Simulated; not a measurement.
# Ga2O3 (C2/m): spin-orbit coupling beyond the local functionals

Wanted: gaps of Ga2O3 (C2/m) with and without spin-orbit coupling, with cost.

Calculated with an electronic-structure code; density functionals with and without spin-orbit coupling, plane waves, PAW.

**The experiments to reproduce.**

- Gap 4.88 eV: gap from onset of inelastic loss at Ga 2p3/2; XPS energy loss onset; film (“Metalorganic Chemical Vapor Deposition of beta-(AlxGa1-x)2O3 thin films on (001) beta-Ga2O3 substrates”, 2023, arxiv:2301.10897).

- Gap 4.5 eV: optical absorption edge from ellipsometry; spectroscopic ellipsometry; film (oxidised 75 nm GaSe layer, annealed at 800 C in oxygen) on Al2O3 (“Thin Ga2O3 Layers by Thermal Oxidation of van der Waals GaSe Nanostructures for Ultraviolet Photon Sensing”, 2024, pmc:11320379).

- Gap 5.04 eV: direct optical gap from Tauc plot; UV-vis transmittance; 300 K; film (two-step MBE film, (-201) oriented) on c-sapphire (“Structural and surface characterizations of 2D β-In2Se3/3D β-Ga2O3 heterostructures grown on c-Sapphire substrates by molecular beam epitaxy”, 2024, pmc:10907755).

- Gap 4.98 eV: direct optical gap from Tauc plot, film annealed at 900 C; UV-Vis transmission and reflection, Tauc plot; film (80 nm PE-ALD film on sapphire, annealed in O2 at 900 C for 15 min) on sapphire (“Investigation of Ga2O3-Based Deep Ultraviolet Photodetectors Using Plasma-Enhanced Atomic Layer Deposition System”, 2020, pmc:7662978).

- Gap 4.6 eV: optical gap, direct-transition analysis, x = 0.0; diffuse reflectance, Tauc plot; 300 K; powder (solid-state synthesised powder, 1400 C in air) (“Photoelectric Studies as the Key to Understanding the Nonradiative Processes in Chromium Activated NIR Materials”, 2024, pmc:11328124).

This is a selection; 6 further reports are not listed.

Most raw output is cut from this account.

## Step 1: Set-up

Symmetry: C2/m, No. 12, monoclinic system. The conventional cell has a = 12.214 Å, b = 3.037 Å, c = 5.798 Å, α = 90.00°, β = 103.83°, γ = 90.00°. Nearest to Ga lie 4 O at 1.83 to 1.86 Å. Nearest to Ga lie 6 O at 1.94 to 2.07 Å. O has 3 Ga at 1.83 to 1.94 Å nearest. O has 4 Ga at 1.86 to 2.07 Å nearest. Nearest to O lie 3 Ga at 1.83 to 1.94 Å. Farther neighbours and most contacts between anions are not listed.

The cell and positions come from the Crystallography Open Database and are kept as given unless a step says otherwise. The default PAW set here is soft_2. Its files were made with PBE.

## Step 2: HSE06, 4×4×2 mesh

This step: DFT, HSE06, plane waves, PAW.

input.yaml reads:

```yaml
crystal:
  lattice:
    - [6.107, -1.51855, 0.0]
    - [6.107, 1.51855, 0.0]
    - [-1.3859888959, 0.0, 5.630008738]
  atoms:
    - { symbol: Ga, position: [0.0905, 0.0905, 0.7946] }
    - { symbol: Ga, position: [0.9095, 0.9095, 0.2054] }
    - { symbol: Ga, position: [0.65866, 0.65866, 0.31402] }
    - { symbol: Ga, position: [0.34134, 0.34134, 0.68598] }
    - { symbol: O, position: [0.1645, 0.1645, 0.1098] }
    - { symbol: O, position: [0.8355, 0.8355, 0.8902] }
    - { symbol: O, position: [0.1733, 0.1733, 0.5632] }
    - { symbol: O, position: [0.8267, 0.8267, 0.4368] }
    - { symbol: O, position: [0.4959, 0.4959, 0.2566] }
    - { symbol: O, position: [0.5041, 0.5041, 0.7434] }
kpoints:
  mp_grid: { grid: [4, 4, 2] }
  band_path:
    path:
      - [0.0, 0.0, 0.0]
      - [-0.2663944, 0.2663944, 0.0]
      - [-0.7336056, -0.2663944, 0.0]
      - [-0.5, -0.5, 0.0]
      - [-0.5, -0.5, 0.5]
      - [-0.74186107, -0.25813893, 0.5]
      - [-0.25813893, 0.25813893, 0.5]
      - [0.0, 0.0, 0.5]
      - [-0.548372214, -0.451627786, 0.5]
    npoints: 1
hamiltonian:
  xc: hse06
scf:
  occupations: { method: fixed }
  n_extra_bands: 7
output:
  eigenvalues: true
```

Command:

```console
> dft run input.yaml --threads 3 --pin off --max-ram 92160MiB --backend cuda --events-out ev --progress --plain --runs-dir out --devices 1 --max-vram 13GiB
```

It took 35 s on 1 × NVIDIA H100 80GB HBM3 (shared by 6 runs) with 3 threads of AMD EPYC 7R13 (Zen 3), shared host; peak memory 1.5 GiB; 46 s of CPU time.

This step gave:

```yaml
gap: 4.245 eV
valence_top_at: k = (-0.548, -0.452, 0.500)
conduction_bottom_at: Γ
least_direct_gap: 4.270 eV
exact_exchange_fraction: 0.25
```

The gap is indirect, with the least direct gap 0.02 eV higher.

## Step 3: HSE06+SOC, 4×4×2 mesh

The many-body steps leave out spin-orbit coupling, so its effect is taken from a two-component run, with twice the bands.

This step: DFT, HSE06 with spin-orbit coupling, plane waves, PAW.

input.yaml: that of step 2 with these lines changed.

```diff
@@ -34,3 +34,6 @@
   occupations: { method: fixed }
-  n_extra_bands: 7
+  n_extra_bands: 14
+magnetization:
+  noncollinear: true
+  spin_orbit: true
 output:
```

The job ended after 1.8 min (1 × NVIDIA H100 80GB HBM3 (shared by 6 runs) with 3 threads; peak memory 2.4 GiB; 3.4 min of CPU time).

Numbers from this step:

* gap: 4.245 eV
* valence top at: k = (-0.548, -0.452, 0.500)
* conduction bottom at: Γ
* least direct gap: 4.269 eV
* exact-exchange fraction: 0.25

The gap is that of HSE06.

## Step 4: Together

Times are wall times on 1 × NVIDIA H100 80GB HBM3 (shared by 6 runs) with 3 threads of AMD EPYC 7R13 (Zen 3), shared host, good to a factor of about two.

| level | gap (eV) | with coupling (eV) | change (eV) | time | with coupling |
| --- | --- | --- | --- | --- | --- |
| HSE06 | 4.25 | 4.24 | −0.0004 | 35 s | 1.8 min |

## Step 5: What came out

```
HSE06     : 4.25 eV
HSE06+SOC : 4.24 eV
```

In words: Spin-orbit coupling changes the gap by −0.0004 eV and the least direct gap by −0.001 eV. Against experiment, by HSE06+SOC: the gap of 4.24 eV lies −0.64 eV from the measured 4.88 eV (kind not stated, 2023); the gap of 4.24 eV lies −0.26 eV from the measured 4.5 eV (optical, on Al2O3, 2024); the direct gap of 4.27 eV lies −0.77 eV from the measured 5.04 eV (direct, 300 K, on c-sapphire, 2024); the direct gap of 4.27 eV lies −0.71 eV from the measured 4.98 eV (direct, on sapphire, 2020); the direct gap of 4.27 eV lies −0.33 eV from the measured 4.6 eV (direct, 300 K, 2024). An exciton line or allowed optical edge lies below the quasiparticle gap by the binding energy; a forbidden edge can push the onset above it. The lattice is static and excitons are left out.

[Paths, hosts, dates, memory and timing lines, banners, echoed tables and standing remarks are left out of the program output.]

[Logs are printed without paths, hosts, clocks, repeated set-up lines and the standing remarks that a program may print on its own settings, such as how far it seeks lower states.]

[Runs of the session that timed out or met a known fault of the program may be left out.]

[Cells called generated may have been cut or substituted from an entry of the Crystallography Open Database or the Materials Project.]

[Hosts, paths, dates, database ids (printed as entryN), source tags and the programs' standing remarks are cut or masked in the printed files.]
